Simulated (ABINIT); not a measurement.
# Quasiparticle gap of WO3 (Pm-3m) in ABINIT, part 3 of 3

How does a plane-wave GW calculation on WO3 (Pm-3m) run from the first input to the gap?

ABINIT 10.8.3; LDA and many-body steps on it, plane waves. Known limits of the many-body steps: not at the basis limit; no spin-orbit coupling; coarse k mesh.

So far. Step 4 (Empty states on the mesh, 4×4×4 mesh, 56 bands): On this mesh the gap is 0.537 eV. Step 5 (Screening, 4×4×4 mesh, 52 bands, screening to 106.1 eV): Local fields lower ε∞ by 4 %. On a Γ-centred mesh this coarse the value itself is usually too large, while a short band sum pulls it down.

**6. Self-energy, 4×4×4 mesh, 52 bands, screening to 106.1 eV**

The self-energy is evaluated for the states that the input lists, and the levels follow from it, in one-shot runs by the linearised quasiparticle equation.

This step: G0W0 on LDA, plane waves, norm-conserving pseudopotentials.

run.abi reads:

```
acell 3*1.0 Angstrom
rprim 
  3.806204750000 0.000000000000 0.000000000000
  0.000000000000 3.806204750000 0.000000000000
  0.000000000000 0.000000000000 3.806204750000
ntypat 2
znucl 74 8
natom 4
typat 1 2 2 2
xred 
  0.000000000000 0.000000000000 0.000000000000
  0.000000000000 0.000000000000 0.500000000000
  0.000000000000 0.500000000000 0.000000000000
  0.500000000000 0.000000000000 0.000000000000
pp_dirpath "pseudos"
pseudos "W.upf, O.upf"
ecut 36
ngkpt 4 4 4
nshiftk 1
shiftk 0 0 0
kptopt 1
chksymbreak 0
istwfk *1
occopt 1
irdwfk 1
optdriver 4
nband 52
gwcalctyp 0
ecutsigx 36
symsigma 1
nkptgw 2
kptgw 
  0.5000000000 0.5000000000 0.5000000000
  0.0000000000 0.0000000000 0.0000000000
bdgw 
  14 19
  14 19
ecuteps 3.9
irdscr 1
ppmodel 1
indata_prefix "in"
outdata_prefix "out"
tmpdata_prefix "tmp"
```

The run is started by

```sh
> OMP_NUM_THREADS=1 mpirun -n 8 abinit run.abi > log
```

Numbers of over 12 decimals in the logs are rounded to 6 here.

The program printed:

```text
.Version 10.8.3 of ABINIT. v10.8.2 released Aug 2026.

 Symmetries : space group Pm -3 m (#221); Bravais cP (primitive cubic)
[... echo of the input left out ...]
== DATASET  1 ==================================================================
-   mpi_nproc: 8, omp_nthreads: 1 (-1 if OMP is not activated)

--- !DatasetInfo
iteration_state: {dtset: 1, }
dimensions: {natom: 4, nkpt: 10, mband: 52, nsppol: 1, nspinor: 1, nspden: 1, mpw: 3887, }
cutoff_energies: {ecut:  36.0, pawecutdg:  -1.0, }
electrons: {nelect:   3.20000000E+01, charge:   0.00000000E+00, occopt:   1.00000000E+00, tsmear:   1.00000000E-02, }

 SIGMA: Calculation of the GW corrections

 Based on a program developped by R.W. Godby, V. Olevano, G. Onida, and L. Reining.
 Incorporated in ABINIT by V. Olevano, G.-M. Rignanese, and M. Torrent.
.Using double precision arithmetic ; gwpc =  8

[... cell and pseudopotentials left out ...]
--------------------------------------------------------------------------------

 ==== K-mesh for the wavefunctions ====
 Number of points in the irreducible wedge :    10
[... list of points left out ...]
 Together with 48 symmetry operations and time-reversal symmetry
 yields    64 points in the full Brillouin Zone.

 ==== Q-mesh for screening function ====
 Number of points in the irreducible wedge :    10
[... list of points left out ...]
 Together with 48 symmetry operations and time-reversal symmetry
 yields    64 points in the full Brillouin Zone.

 vcoul_init : cutoff-mode = AUXILIARY_FUNCTION
 q-points for optical limit:   1
     1)      0.000010    0.000020    0.000030
 setmesh: FFT mesh size selected  =    40x   40x   40
          total number of points  =        64000

 Number of electrons calculated from density =   32.0000; Expected =   32.0000
 average of density, n =  0.085996
 r_s =    1.4054
 omega_plasma =   28.2875 [eV]

 === KS Band Gaps ===
  >>>> For spin  1
   Minimum direct gap =   1.6020 [eV], located at k-point      :   0.0000  0.0000  0.0000
   Fundamental gap    =   0.5376 [eV], Top of valence bands at :   0.5000  0.5000  0.5000
                                       Bottom of conduction at :   0.0000  0.0000  0.0000
 SIGMA fundamental parameters:
 PLASMON POLE MODEL  1
 number of plane-waves for SigmaX                 3887
 number of plane-waves for SigmaC and W            147
 number of plane-waves for wavefunctions          3887
 number of bands                                    52
 number of independent spin polarizations            1
 number of spinorial components                      1
 number of k-points in IBZ                          10
 number of q-points in IBZ                          10
 number of symmetry operations                      48
 number of k-points in BZ                           64
 number of q-points in BZ                           64
 number of frequencies for dSigma/dE                 9
 frequency step for dSigma/dE [eV]                0.25
 number of omega for Sigma on real axis              0
 max omega for Sigma on real axis  [eV]           0.00
 zcut for avoiding poles [eV]                     0.10

 EPSILON^-1 parameters (SCR file):
 dimension of the eps^-1 matrix on file            147
 dimension of the eps^-1 matrix used               147
 number of plane-waves for wavefunctions          3887
 number of bands                                    52
 number of q-points in IBZ                          10
 number of frequencies                               2
 number of real frequencies                          1
 number of imag frequencies                          1

 matrix elements of self-energy operator (all in [eV])

 Perturbative Calculation

--- !SelfEnergy_ee
iteration_state: {dtset: 1, }
kpoint     : [   0.500,    0.500,    0.500, ]
spin       : 1
KS_gap     :    5.462
QP_gap     :    6.837
Delta_QP_KS:    1.375
data: !SigmaeeData |
     Band     E0 <VxcDFT>   SigX SigC(E0)      Z dSigC/dE  Sig(E)    E-E0       E
       14   3.469 -20.303 -25.341   5.541   0.745  -0.342 -19.928   0.374   3.843
       15   3.469 -20.303 -25.341   5.541   0.745  -0.342 -19.928   0.374   3.843
       16   3.469 -20.303 -25.341   5.541   0.745  -0.342 -19.928   0.374   3.843
       17   8.931 -19.316 -12.406  -4.611   0.761  -0.314 -17.566   1.749  10.680
       18   8.931 -19.316 -12.406  -4.611   0.761  -0.314 -17.566   1.749  10.680
       19   8.931 -19.316 -12.406  -4.611   0.761  -0.314 -17.566   1.749  10.680

--- !SelfEnergy_ee
iteration_state: {dtset: 1, }
kpoint     : [   0.000,    0.000,    0.000, ]
spin       : 1
KS_gap     :    1.602
QP_gap     :    2.765
Delta_QP_KS:    1.163
data: !SigmaeeData |
     Band     E0 <VxcDFT>   SigX SigC(E0)      Z dSigC/dE  Sig(E)    E-E0       E
       14   2.405 -20.293 -25.248   5.346   0.756  -0.323 -19.998   0.296   2.700
       15   2.405 -20.293 -25.248   5.346   0.756  -0.323 -19.998   0.296   2.700
       16   2.405 -20.293 -25.248   5.346   0.756  -0.323 -19.998   0.296   2.700
       17   4.007 -16.564 -11.423  -3.331   0.806  -0.240 -15.105   1.459   5.465
       18   4.007 -16.564 -11.423  -3.331   0.806  -0.240 -15.105   1.459   5.465
       19   4.007 -16.564 -11.423  -3.331   0.806  -0.240 -15.105   1.459   5.465

== END DATASET(S) ==============================================================
================================================================================

 -outvars: echo values of variables after computation  --------
           etotal      0.0000000000E+00
            nband          52
             nkpt          10
          spgroup         221
 [... the other variables as echoed above ...]

 Calculation completed.
```

Elapsed: 5.7 s, on 8 MPI ranks of Arm Neoverse N1, shared host; peak memory 0.7 GiB.

This step gave:

* G0W0 gap on the points computed: 1.622 eV
* starting gap on the mesh: 0.5374 eV
* k of the valence top: 0.5, 0.5, 0.5
* k of the conduction bottom: 0, 0, 0
* Z at the valence top: 0.745
* Z at the conduction bottom: 0.806
* least direct G0W0 gap on the computed points: 2.765 eV

The gap on the mesh goes from 0.54 eV to 1.62 eV, a correction of +1.08 eV.

Limits: finite bands, cutoff and mesh; no spin-orbit coupling; coarse k mesh. v1 is the top filled band, c1 the lowest empty one. The levels before and after the correction (eV, zero at the valence-band top of each column):

|  | conduction bottom | valence top |
| --- | --- | --- |
| Kohn-Sham | 0.54 | 0.00 |
| G0W0 | 1.62 | 0.00 |

```
                         level  energy (eV)
Kohn-Sham  (0.5 0.5 0.5) v3-v1        0.000
Kohn-Sham  (0.5 0.5 0.5) c1-c3        5.462
Kohn-Sham              Γ v3-v1       -1.065
Kohn-Sham              Γ c1-c3        0.537
     G0W0  (0.5 0.5 0.5) v3-v1        0.000
     G0W0  (0.5 0.5 0.5) c1-c3        6.837
     G0W0              Γ v3-v1       -1.143
     G0W0              Γ c1-c3        1.622
```

**7. Where the time went**

Times are wall times on 8 MPI ranks of Arm Neoverse N1, shared host, good to a factor of about two.

| step | time | share | memory (GiB) |
| --- | --- | --- | --- |
| ground state | 21 s | 23 % | 0.56 |
| bands along the symmetry lines | 27 s | 29 % | 0.54 |
| empty states on the mesh | 20 s | 22 % | 0.5 |
| screening | 18 s | 20 % | 1.4 |
| self-energy | 5.7 s | 6 % | 0.7 |

**8. What came out**

* LDA gap: 0.54 eV, indirect
* G0W0 gap on the mesh: 1.62 eV
* GW settings: 4×4×4 mesh, 52 bands, screening to 106.1 eV, Godby-Needs plasmon pole
* known limits: not at the basis limit; no spin-orbit coupling; coarse k mesh

**Reading.** G0W0 moves the gap on the mesh from 0.54 eV to 1.62 eV (+1.08 eV), with Z of 0.74 and 0.81 at the edges. Local fields lower the RPA ε∞ on this mesh from 17.23 to 16.55; a Γ-centred mesh this coarse tends to raise both, most where the direct gap is narrow, while a short band sum lowers them. Only 2 of the mesh's irreducible points were corrected, so a valley elsewhere could overtake. Bands and cutoff are finite, so the gap is not at the basis limit. The miss can reach some tenths of an eV and take either sign; the mesh is an error of its own. In the G0W0 run levels were corrected at 2 k points alone, so a gap called «on the mesh» is the least over those, and an edge elsewhere would be missed. The 4×4×4 mesh is coarse for this cell, which bears on the long-range parts of exchange and screening. The many-body steps are scalar-relativistic: spin-orbit coupling is not in them.

[Paths, hosts, dates, memory and timing lines, banners, echoed tables and standing remarks are left out of the program output.]

[Logs are printed without paths, hosts, clocks, repeated set-up lines and the standing remarks that a program may print on its own settings, such as how far it seeks lower states.]

[Runs of the session that timed out or met a known fault of the program may be left out.]

[Hosts, paths, dates, database ids (printed as entryN), source tags and the programs' standing remarks are cut or masked in the printed files.]

[G0W0 gaps are taken among the corrected bands and points alone; a level outside them can change the order at an edge.]

[Where the unnamed code stands beside ABINIT at settings called matched, ABINIT's density can come from a denser mesh and the files from another edition; pairs whose starting gaps differed by over 0.03 eV were left out, so agreement reads better than it is.]
